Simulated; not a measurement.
# Bands by layer and vacuum level of trilayer T-MgBr2

How far below the vacuum do the levels of trilayer T-MgBr2 lie, and where along the normal do they sit?

Calculated with an electronic-structure code; DFT, PBEsol, plane-wave PAW, default files, scalar-relativistic, in the first sound run; inputs show where later runs differ.

## (1) The starting structure

The cell holds 9 atoms: 6 Br and 3 Mg. Its edges and angles: a = 3.810 Å, b = 3.810 Å, c = 30.650 Å, α = 90.0°, β = 90.0°, γ = 120.0°. It derives from MgBr2. How the cell was made: sheets cut from a layered crystal; 3 sheets. Regions: L1, 1 atom (1 Br); L2, 1 atom (1 Mg); L3, 1 atom (1 Br); mid, 1 atom (1 Mg); rest, 5 atoms (4 Br and 1 Mg). Vacuum lies along c.

## (2) Relaxing the atoms

The cut or typed positions aren't at rest, and spectra shift with geometry, so the relaxation comes first. A dispersion term is on, which sets the spacing of the sheets.

input.yaml

```yaml
crystal:
  lattice:
    - [3.81, 0.0, 0.0]
    - [-1.905, 3.299556788, 0.0]
    - [0.0, 0.0, 30.65]
  atoms:
    - { symbol: Br, position: [0.333333333, 0.666666667, 0.755301794] }
    - { symbol: Mg, position: [0.0, 0.0, 0.704241436] }
    - { symbol: Br, position: [0.666666667, 0.333333333, 0.653181077] }
    - { symbol: Br, position: [0.333333333, 0.666666667, 0.551060359] }
    - { symbol: Mg, position: [0.0, 0.0, 0.5] }
    - { symbol: Br, position: [0.666666667, 0.333333333, 0.448939641] }
    - { symbol: Br, position: [0.333333333, 0.666666667, 0.346818923] }
    - { symbol: Mg, position: [0.0, 0.0, 0.295758564] }
    - { symbol: Br, position: [0.666666667, 0.333333333, 0.244698206] }
kpoints:
  mp_grid: { grid: [6, 6, 1] }
scf:
  occupations: { method: fermi_dirac, width: 0.02 }
  n_extra_bands: 9
hamiltonian:
  xc: pbesol
  pseudopotentials: { kind: paw }
  dispersion: d3bj
output:
  forces: true
  write_potential: true
  volumetric_format: []
relax:
  f_tol: 0.03
  max_steps: 45
```

On the command line:

```bash
$ dft run input.yaml --threads 4 --pin off --max-ram 10240MiB --backend cpu --events-out ev --progress --plain --runs-dir out
```

Numbers of over 12 decimals in the logs are rounded to 6 here.

The program printed:

```text
scf.n_extra_bands = 9 over 36 filled bands (N_el = 72.0): the run solves 45 bands
Engine: dft, aarch64-unknown-linux-gnu
Pseudopotentials: kind: paw
Pseudopotential: Br, paw, valence charge 7, recommended cutoff 420 eV (normal), Br.paw
Pseudopotential: Mg, paw, valence charge 10, recommended cutoff 420 eV (normal), Mg.paw
Functional definition: PBEsol
  exchange = pbesol_x
  correlation = pbesol_c
Crystal: 9 atoms, lattice volume = 385.311 Å³
Basis set: ecut = 420 eV, 7519 PW (Γ), exchange–correlation on 54×54×432 points (8 copies of the dense FFT grid, shifted against one another)
Bands: 45, of which v1, the nominal top of the filled ones, is band 36 counted from 1 (35 counted from 0)
Symmetry: 12 space group operations
Space group: P-3m1 (ITA 164), of the structure as read, at distance tolerance 7.3e-5 Å
k-points: 7 of 36
Non-local potential: Br, projectors of the file, l = 0: 2, l = 1: 2, l = 2: 2
Non-local potential: Mg, projectors of the file, l = 0: 3, l = 1: 2, l = 2: 1
PAW form: soft (Blöchl's): semilocal exchange-correlation on the pseudo side does not see the compensation charge
PAW frozen core: Br, regenerated for the run's functional, and the local potential with it (the file was generated under x = pbe(κ = 0.804, μ = 0.219515), c = pbe(β = 0.066725))
PAW frozen core: Mg, regenerated for the run's functional, and the local potential with it (the file was generated under x = pbe(κ = 0.804, μ = 0.219515), c = pbe(β = 0.066725))
PAW one-centre angular grid: Br, 110 points (default); XC on 64 Gauss nodes
PAW one-centre angular grid: Mg, 110 points (default); XC on 64 Gauss nodes
Initial density: superposition of atomic densities (neutral atoms: chi_scale 0, normalization atom), corrected by the library's trained network
Initial wavefunctions: pseudopotential atomic-orbital guess
Functional: x = pbesol(κ = 0.804, μ = 0.123457), c = pbesol(β = 0.046)
SCF iter   1: F=—  HF=-22170.255246 eV  |F-HF|=—  |Δ(HF+E_count)|=         —  Δρ=1.59e-3  dr2=1.15e-2  ethr=1.77e-3  ⟨swp⟩=12.9  Hψ=1856  notcnv=0
preconditioner: auto → Resta (q_TF=auto, 2.063 Å⁻¹)  ε∞=2.4  [insulator: Δε(μ)=4.304 eV  Ē_g=11.161 eV  σ=0.020 eV  W_gap=1.00  n_scr=62 (ndim 8)  ℏωp=13.1 eV  f_vac=0.389  D(μ)=0.00/eV (n_scr^D=0)  ε∞_Penn≈2.4  vacuum switching on, ρ_ref=9.0e-3 e/Å³]
SCF iter   2: F=—  HF=-22170.254264 eV  |F-HF|=—  |Δ(HF+E_count)|=   9.82e-4  Δρ=8.13e-4  dr2=3.42e-3  ethr=1.59e-5  ⟨swp⟩=3.6  Hψ=770  notcnv=0  defer=19
SCF iter   3: F=—  HF=-22170.254294 eV  |F-HF|=—  |Δ(HF+E_count)|=   3.00e-5  Δρ=2.54e-4  dr2=6.76e-4  ethr=4.75e-6  ⟨swp⟩=2.3  Hψ=488  notcnv=0  defer=19
SCF iter   4: F=—  HF=-22170.254142 eV  |F-HF|=—  |Δ(HF+E_count)|=   1.52e-4  Δρ=9.62e-5  dr2=3.94e-5  ethr=9.38e-7  ⟨swp⟩=2.0  Hψ=436  notcnv=0  defer=19
iter 5 did not close the SCF: its close was put off for the readings that it lacked (scf_convergence_deferred on its scf_iter line)
SCF iter   5: F=-22170.254154 eV  HF=-22170.254158 eV  |F-HF|=3.31e-6  |Δ(HF+E_count)|=   1.57e-5  Δρ=2.08e-5  dr2=5.49e-6  ethr=5.48e-8  ⟨swp⟩=2.0  Hψ=436  notcnv=0  defer=19
SCF iter   6: F=-22170.254157 eV  HF=-22170.254157 eV  |F-HF|=3.50e-8  |Δ(HF+E_count)|=   2.29e-7  Δρ=7.18e-6  dr2=4.17e-7  ethr=7.62e-9  ⟨swp⟩=10.0  Hψ=2555  notcnv=0
SCF 1 converged in 6 iterations: F = -22170.254157 eV  dr2 = 4.17e-7
  greatest PAW one-centre occupation: 1.000 electrons in one spin orbital (limit 2), on the Mg atom at site 4 (counted from 0), in its partial waves of l = 0
relax step   1: F+E_penalty+E_count = -22170.25415750 eV  Δ(F+E_penalty+E_count) = +0.000e0 eV  max|allowed force component| = 3.921e-1 eV/Å  Δτ_max = 0.0000 Å  (6 SCF iters, dr2 threshold 2.25e-5 eV, accepted)
Initial density: handed on by an earlier stage of this run
Initial wavefunctions: those handed on with the density
iter 1 solved again at ethr=1.41e-4 eV; its pass at ethr=3.10e-3 eV (dr2=1.01e-1 eV) is discarded
SCF iter   1: F=—  HF=-22170.300037 eV  |F-HF|=—  |Δ(HF+E_count)|=         —  Δρ=3.69e-3  dr2=1.18e-1  ethr=1.41e-4  ⟨swp⟩=2.0  Hψ=1302  notcnv=0  defer=21
eigensolver tolerance schedule calibrated: the retry pair's looser diagonalisation under-reported the residual by θ = 0.14 (0.10/decade); ethr = c·dr2/N_el runs at the constant in force after the calibration composes with the one it found (an armed cap, an earlier calibration), c = 9.5e-2
preconditioner: auto → Resta (q_TF=auto, 2.063 Å⁻¹)  ε∞=2.3  [insulator: Δε(μ)=4.634 eV  Ē_g=11.506 eV  σ=0.020 eV  W_gap=1.00  n_scr=62 (ndim 8)  ℏωp=13.1 eV  f_vac=0.403  D(μ)=0.00/eV (n_scr^D=0)  ε∞_Penn≈2.3  vacuum switching on, ρ_ref=9.6e-3 e/Å³]
SCF iter   2: F=—  HF=-22170.270282 eV  |F-HF|=—  |Δ(HF+E_count)|=   2.98e-2  Δρ=1.65e-3  dr2=1.21e-2  ethr=1.41e-4  ⟨swp⟩=3.1  Hψ=485  notcnv=0  defer=21
SCF iter   3: F=—  HF=-22170.267559 eV  |F-HF|=—  |Δ(HF+E_count)|=   2.72e-3  Δρ=5.33e-4  dr2=1.26e-3  ethr=1.59e-5  ⟨swp⟩=2.4  Hψ=441  notcnv=0  defer=21
SCF iter   4: F=—  HF=-22170.267629 eV  |F-HF|=—  |Δ(HF+E_count)|=   6.92e-5  Δρ=9.01e-5  dr2=7.00e-5  ethr=1.66e-6  ⟨swp⟩=2.3  Hψ=463  notcnv=0  defer=21
SCF iter   5: F=—  HF=-22170.267630 eV  |F-HF|=—  |Δ(HF+E_count)|=   1.72e-6  Δρ=3.80e-5  dr2=1.20e-5  ethr=1.27e-8  ⟨swp⟩=12.9  Hψ=3134  notcnv=0
SCF iter   6: F=-22170.267631 eV  HF=-22170.267631 eV  |F-HF|=1.08e-7  |Δ(HF+E_count)|=   6.46e-7  Δρ=7.54e-6  dr2=3.52e-7  ethr=1.27e-8  ⟨swp⟩=11.0  Hψ=2604  notcnv=0
SCF 2 converged in 6 iterations: F = -22170.267631 eV  dr2 = 3.52e-7
  Residual-converged pass: ⟨swp⟩=1.0  Hψ=343  notcnv=0  max |occ|·‖R‖ = 7.1e-9 eV (tolerance 1.0e-8 eV)  dr2=3.52e-7  dr2_onsite=5.59e-9  max |Δocc| = 0.0e0
relax step   2: F+E_penalty+E_count = -22170.26763100 eV  Δ(F+E_penalty+E_count) = -1.347e-2 eV  max|allowed force component| = 4.142e-1 eV/Å  Δτ_max = 0.1901 Å  (6 SCF iters, dr2 threshold 9.61e-6 eV, accepted)
SCF iter   1: F=—  HF=-22170.349042 eV  |F-HF|=—  |Δ(HF+E_count)|=         —  Δρ=3.60e-3  dr2=5.85e-2  ethr=1.86e-3  ⟨swp⟩=6.7  Hψ=977  notcnv=0  defer=5
preconditioner: auto → Resta (q_TF=auto, 2.063 Å⁻¹)  ε∞=2.3  [insulator: Δε(μ)=4.491 eV  Ē_g=11.399 eV  σ=0.020 eV  W_gap=1.00  n_scr=62 (ndim 8)  ℏωp=13.1 eV  f_vac=0.406  D(μ)=0.00/eV (n_scr^D=0)  ε∞_Penn≈2.3  vacuum switching on, ρ_ref=9.4e-3 e/Å³]
SCF iter   2: F=—  HF=-22170.343813 eV  |F-HF|=—  |Δ(HF+E_count)|=   5.23e-3  Δρ=1.84e-3  dr2=1.05e-2  ethr=8.12e-5  ⟨swp⟩=3.1  Hψ=559  notcnv=0  defer=19
SCF iter   3: F=—  HF=-22170.344794 eV  |F-HF|=—  |Δ(HF+E_count)|=   9.81e-4  Δρ=6.57e-4  dr2=1.83e-3  ethr=1.46e-5  ⟨swp⟩=2.4  Hψ=488  notcnv=0  defer=19
SCF iter   4: F=—  HF=-22170.344889 eV  |F-HF|=—  |Δ(HF+E_count)|=   9.51e-5  Δρ=8.68e-5  dr2=3.55e-5  ethr=2.54e-6  ⟨swp⟩=2.0  Hψ=459  notcnv=0  defer=19
SCF iter   5: F=-22170.344885 eV  HF=-22170.344887 eV  |F-HF|=1.78e-6  |Δ(HF+E_count)|=   2.51e-6  Δρ=3.36e-5  dr2=5.63e-6  ethr=1.49e-8  ⟨swp⟩=12.6  Hψ=3087  notcnv=0
SCF 3 converged in 5 iterations: F = -22170.344885 eV  dr2 = 5.63e-6
relax step   3: F+E_penalty+E_count = -22170.34488492 eV  Δ(F+E_penalty+E_count) = -7.725e-2 eV  max|allowed force component| = 1.513e-2 eV/Å  Δτ_max = 0.1947 Å  (5 SCF iters, dr2 threshold 1.07e-5 eV, accepted)
iter 1 solved again at ethr=7.79e-9 eV; its pass at ethr=3.10e-3 eV (dr2=5.61e-6 eV) is discarded
SCF iter   1: F=—  HF=-22170.344877 eV  |F-HF|=—  |Δ(HF+E_count)|=         —  Δρ=3.36e-5  dr2=5.61e-6  ethr=7.79e-9  ⟨swp⟩=1.0  Hψ=799  notcnv=0  defer=19
preconditioner: auto → Resta (q_TF=auto, 2.063 Å⁻¹)  ε∞=2.3  [insulator: Δε(μ)=4.489 eV  Ē_g=11.388 eV  σ=0.020 eV  W_gap=1.00  n_scr=62 (ndim 8)  ℏωp=13.1 eV  f_vac=0.406  D(μ)=0.00/eV (n_scr^D=0)  ε∞_Penn≈2.3  vacuum switching on, ρ_ref=9.4e-3 e/Å³]
SCF iter   2: F=—  HF=-22170.344887 eV  |F-HF|=—  |Δ(HF+E_count)|=   9.42e-6  Δρ=1.70e-5  dr2=6.53e-7  ethr=7.79e-9  ⟨swp⟩=2.1  Hψ=391  notcnv=0  defer=19
SCF iter   3: F=—  HF=-22170.344887 eV  |F-HF|=—  |Δ(HF+E_count)|=   4.51e-7  Δρ=7.15e-6  dr2=1.53e-7  ethr=1.39e-10  ⟨swp⟩=10.0  Hψ=2214  notcnv=0
SCF iter   4: F=-22170.344887 eV  HF=-22170.344887 eV  |F-HF|=1.54e-9  |Δ(HF+E_count)|=   1.45e-7  Δρ=7.08e-7  dr2=2.47e-9  ethr=1.39e-10  ⟨swp⟩=9.9  Hψ=2080  notcnv=0
SCF 4 converged in 4 iterations: F = -22170.344887 eV  dr2 = 2.47e-9
relax step   4: F+E_penalty+E_count = -22170.34488745 eV  Δ(F+E_penalty+E_count) = -2.532e-6 eV  max|allowed force component| = 1.572e-2 eV/Å  Δτ_max = 0.0000 Å  (4 SCF iters, accepted)
NSCF: frozen V_eff on 7 k-points
the band table was solved once a step of the walk had ended and its energy, with any forces and stress, was formed, with the checks that follow a solve (1841 applications of the Hamiltonian). They found nothing against the state; the energy, forces and stress were not computed again (output.eigenvalues in the input reference)
SCF converged after 4 iterations
Free energy (F): -22170.344887 eV
Harris-Foulkes:  -22170.344887 eV  (|F-HF|=1.54e-9)
Internal energy: -22170.344887 eV  (E = F + TS)
E sigma→0 (E₀):  -22170.344887 eV
Fermi energy:    1.108767 eV
--- Per-component energies (eV) ---
  E_band       = -1475.050006
  E_kinetic    = 1033.728981
  E_local      = -41252.374564  (includes V_loc(G=0)·N_el)
  E_nonlocal   = 712.351675
  E_hartree    = 19461.581864
  E_xc         = -1658.913064
  E_vxc        = -739.394920  (∫ρ·V_xc dr)
  E_paw        = -14061.955879  (= ΣΔE_a)
  E_vpaw       = -152.523435  (= ΣTr[D̂ρ^β])
  E_aug_tail   = -0.000018  (compensation charges beyond the density's cutoff)
  E_ewald      = 13596.350106
  E_disp       = -1.844197  (pairwise vdW)
  E_core_change = 0.730209  (= ΣΔE_core)
  E_smearing   = -0.000000  (= −TS)
  E_closure    = -0.000000  (closes the sum)
  Σ components = -22170.344887   (vs F -22170.344887, Δ=0.00e0)
--- Forces (eV/Å), atoms counted from 1 ---
  atom   1  Br     0.00000000     0.00000000     0.01572235
  atom   2  Mg    -0.00000000    -0.00000000    -0.01258168
  atom   3  Br     0.00000000    -0.00000000    -0.01021142
  atom   4  Br    -0.00000000     0.00000000    -0.00921926
  atom   5  Mg     0.00000000     0.00000000     0.00000000
  atom   6  Br     0.00000000    -0.00000000     0.00921926
  atom   7  Br     0.00000000     0.00000000     0.01021142
  atom   8  Mg     0.00000000     0.00000000     0.01258168
  atom   9  Br     0.00000000    -0.00000000    -0.01572235
  max |Σ_I F_I| component: 3.71e-17 eV/Å
--- Band table (eV; the first three rows and the last of 7) ---
  k-point 0: bands = [... 32 lower, -1.2601, -1.2272, -1.2272, -1.1489, 3.3401, 3.7342, 4.2460, 4.7080, ... 5 higher]
  k-point 1: bands = [... 32 lower, -1.4343, -1.3526, -1.2968, -1.1651, 4.3704, 4.5690, 4.8541, 5.5634, ... 5 higher]
  k-point 2: bands = [... 32 lower, -1.5991, -1.5789, -1.5147, -1.4969, 4.4272, 4.6227, 4.7562, 5.2501, ... 5 higher]
  k-point 6: bands = [... 32 lower, -1.9081, -1.9081, -1.6427, -1.6427, 4.7887, 5.1614, 5.5459, 6.4318, ... 5 higher]
--- Relaxed structure (4 steps of the walk, 4 accepted, 0 SCFs on fresh bases) ---
  F+E_penalty+E_count = -22170.34488745 eV   max|allowed force component| = 1.572e-2 eV/Å
  atoms:
    - { symbol: Br, position: [0.333333, 0.666667, 0.746180] }
    - { symbol: Mg, position: [-4.088238476749988e-18, 0, 0.697375] }
    - { symbol: Br, position: [0.666667, 0.333333, 0.648689] }
    - { symbol: Br, position: [0.333333, 0.666667, 0.548708] }
    - { symbol: Mg, position: [0, 0, 0.5] }
    - { symbol: Br, position: [0.666667, 0.333333, 0.451292] }
    - { symbol: Br, position: [0.333333, 0.666667, 0.351311] }
    - { symbol: Mg, position: [4.088238476749988e-18, 0, 0.302625] }
    - { symbol: Br, position: [0.666667, 0.333333, 0.253820] }
```

Elapsed: 6.2 s, on 4 threads of Arm Neoverse V2, shared host; peak memory 0.8 GiB.

Relaxation path:

```
step  energy less that of the first step (eV)  largest force component (eV/Å)
   1                                   0.0000                          0.3921
   2                                  -0.0135                          0.4142
   3                                  -0.0907                          0.0151
   4                                  -0.0907                          0.0157
```

The run keeps the 12 symmetry operations that it works with, so distortions that break them were not tested.

The atoms that moved most (Å):

```
atom     dx     dy      dz  length
 Br9  0.000  0.000   0.280   0.280
 Br1  0.000  0.000  -0.280   0.280
 Mg8  0.000  0.000   0.210   0.210
 Mg2  0.000  0.000  -0.210   0.210
 Br7  0.000  0.000   0.138   0.138
 Br3  0.000  0.000  -0.138   0.138
 Br4  0.000  0.000  -0.072   0.072
 Br6  0.000  0.000   0.072   0.072
```

This step gave:

* free energy: -22170.3449 eV
* Fermi energy: 1.109 eV
* symmetry operations: 12
* gap on the k-mesh: 4.489 eV
* ionisation potential, upper face: 7.249 eV
* upper vacuum level less the lowest empty level (Kohn–Sham affinity): 2.760 eV
* ionisation potential, lower face: 7.249 eV

The relaxation ends 10 meV an atom lower, with a largest force component of 0.016 eV/Å.

## (3) Layer-resolved bands, DOS and potential

The main run: bands along the zone's path, each state's share in the top and middle regions, the DOS and the planar potential.

input.yaml

```yaml
crystal:
  lattice:
    - [3.8099999998, 0.0, 0.0]
    - [-1.9049999999, 3.2995567882, 0.0]
    - [0.0, 0.0, 30.65]
  atoms:
    - { symbol: Br, position: [0.3333333333, 0.6666666667, 0.7461801105] }
    - { symbol: Mg, position: [0.0, 0.0, 0.6973753103] }
    - { symbol: Br, position: [0.6666666667, 0.3333333333, 0.6486887163] }
    - { symbol: Br, position: [0.3333333333, 0.6666666667, 0.5487080515] }
    - { symbol: Mg, position: [0.0, 0.0, 0.5] }
    - { symbol: Br, position: [0.6666666667, 0.3333333333, 0.4512919485] }
    - { symbol: Br, position: [0.3333333333, 0.6666666667, 0.3513112837] }
    - { symbol: Mg, position: [0.0, 0.0, 0.3026246897] }
    - { symbol: Br, position: [0.6666666667, 0.3333333333, 0.2538198895] }
kpoints:
  mp_grid: { grid: [12, 12, 1] }
scf:
  occupations: { method: fermi_dirac, width: 0.02 }
  n_extra_bands: 13
hamiltonian:
  xc: pbesol
  pseudopotentials: { kind: paw }
output:
  forces: true
  write_potential: true
  volumetric_format: []
  efg: { contact_densities: true }
  dos:
    projected: true
    de: 0.05
    e_range: [-30, 12]
    method: { smearing: { sigma: 0.12, scheme: gaussian } }
  eigenstates:
    kpoints:
      - [0.33333333, 0.33333333, 0.0]
      - [0.31666667, 0.31666667, 0.0]
      - [0.3, 0.3, 0.0]
      - [0.28333333, 0.28333333, 0.0]
      - [0.26666667, 0.26666667, 0.0]
      - [0.25, 0.25, 0.0]
      # [... 40 more points ...]
      - [0.36666667, 0.26666667, 0.0]
      - [0.35, 0.3, 0.0]
    e_range: [-8.0, 6.0]
    unfold:
      supercell_matrix: [[1, 0, 0], [0, 1, 0], [0, 0, 1]]
      layers:
        axis: 3
        edges: [0.123314, 0.326968, 0.426851, 0.573149, 0.673031, 0.876686]
```

The program printed:

```text
[...]
Crystal: 9 atoms, lattice volume = 385.311 Å³
Basis set: ecut = 420 eV, 7519 PW (Γ), exchange–correlation on 54×54×432 points (8 copies of the dense FFT grid, shifted against one another)
Bands: 49, of which v1, the nominal top of the filled ones, is band 36 counted from 1 (35 counted from 0)
Symmetry: 12 space group operations
[...]
k-points: 19 of 144
[...]
SCF iter   1: F=—  HF=-22168.502516 eV  |F-HF|=—  |Δ(HF+E_count)|=         —  Δρ=1.55e-3  dr2=1.03e-2  ethr=1.77e-3  ⟨swp⟩=12.0  Hψ=5566  notcnv=0  defer=18
[...]
SCF iter   7: F=-22168.502219 eV  HF=-22168.502219 eV  |F-HF|=1.82e-8  |Δ(HF+E_count)|=   1.59e-8  Δρ=3.14e-6  dr2=6.22e-8  ethr=1.39e-10  ⟨swp⟩=25.4  Hψ=8904  notcnv=0
SCF 1 converged in 7 iterations: F = -22168.502219 eV  dr2 = 6.22e-8
[...]
NSCF: frozen V_eff on 48 k-points
SCF converged after 7 iterations
Free energy (F): -22168.502219 eV
[...]
Internal energy: -22168.502219 eV  (E = F + TS)
E sigma→0 (E₀):  -22168.502219 eV
Fermi energy:    1.134902 eV
[...]
--- Forces (eV/Å), atoms counted from 1 ---
  atom   1  Br    -0.00000000     0.00000000     0.06615788
  atom   2  Mg     0.00000000     0.00000000     0.02908411
  atom   3  Br     0.00000000    -0.00000000     0.01669519
  atom   4  Br    -0.00000000     0.00000000    -0.01741336
  atom   5  Mg     0.00000000    -0.00000000     0.00000000
  atom   6  Br     0.00000000    -0.00000000     0.01741336
  atom   7  Br    -0.00000000     0.00000000    -0.01669519
  atom   8  Mg    -0.00000000     0.00000000    -0.02908411
  atom   9  Br     0.00000000    -0.00000000    -0.06615788
  max |Σ_I F_I| component: 1.85e-17 eV/Å
--- PAW observables at the nuclei: V_zz in 10²¹ V/m², potentials from the cell's mean, atoms counted from 1 ---
  atom   1  Br V_zz =    -3.548124   η = 0.0000   by run symmetry: allowed
            electrostatic potential = -4901.564804 V   contact ρ = 292711.296208 e/Å³
  atom   2  Mg V_zz =    +0.116651   η = 0.0000   by run symmetry: allowed
            electrostatic potential = -1094.346687 V   contact ρ = 7762.077857 e/Å³
  atom   3  Br V_zz =    -3.703722   η = 0.0000   by run symmetry: allowed
            electrostatic potential = -4901.543202 V   contact ρ = 292711.913122 e/Å³
  atom   4  Br V_zz =    -3.665925   η = 0.0000   by run symmetry: allowed
            electrostatic potential = -4901.542600 V   contact ρ = 292711.940305 e/Å³
  atom   5  Mg V_zz =    +0.124455   η = 0.0000   by run symmetry: allowed
            electrostatic potential = -1094.342331 V   contact ρ = 7762.087724 e/Å³
  atom   6  Br V_zz =    -3.665925   η = 0.0000   by run symmetry: allowed
            electrostatic potential = -4901.542600 V   contact ρ = 292711.940305 e/Å³
  atom   7  Br V_zz =    -3.703722   η = 0.0000   by run symmetry: allowed
            electrostatic potential = -4901.543202 V   contact ρ = 292711.913122 e/Å³
  atom   8  Mg V_zz =    +0.116651   η = 0.0000   by run symmetry: allowed
            electrostatic potential = -1094.346687 V   contact ρ = 7762.077857 e/Å³
  atom   9  Br V_zz =    -3.548124   η = 0.0000   by run symmetry: allowed
            electrostatic potential = -4901.564804 V   contact ρ = 292711.296208 e/Å³
--- Band table (eV; the first three rows and the last of 19) ---
  k-point 0: bands = [... 32 lower, -1.2605, -1.2276, -1.2276, -1.1493, 3.3399, 3.7339, 4.2457, 4.7077, ... 9 higher]
  k-point 1: bands = [... 32 lower, -1.3462, -1.2815, -1.2413, -1.1130, 3.6684, 4.0082, 4.4704, 5.0093, ... 9 higher]
  k-point 2: bands = [... 32 lower, -1.4348, -1.3530, -1.2973, -1.1655, 4.3701, 4.5687, 4.8538, 5.5632, ... 9 higher]
  k-point 18: bands = [... 32 lower, -1.9085, -1.9085, -1.6431, -1.6431, 4.7885, 5.1611, 5.5456, 6.4315, ... 9 higher]
```

Elapsed: 16 s, on 4 threads; peak memory 1.1 GiB; 62 s of CPU time.

Numbers from this step:

```yaml
free_energy: -22168.5022 eV
fermi_energy: 1.135 eV
gap_on_the_k_mesh: 4.453 eV
zero_of_energy: valence-band maximum
share_of_occupied_states_in_no_projected_shell: 0.0116 of the occupied states in the window
ionisation_potential_upper_face: 7.214 eV
upper_vacuum_level_less_the_lowest_empty_level_kohn_sham_affinity: 2.761 eV
ionisation_potential_lower_face: 7.214 eV
```

(Continued in part 2 of 3.)

[Logs are printed without paths, hosts, clocks, repeated set-up lines and the standing remarks that a program may print on its own settings, such as how far it seeks lower states.]

[Hosts, paths, dates, database ids (printed as entryN), source tags and the programs' standing remarks are cut or masked in the printed files.]

[Maps of the electrostatic potential energy from the program leave out the sawtooth potential of an applied field or a dipole correction, so their vacuum need not be flat; work functions include it.]
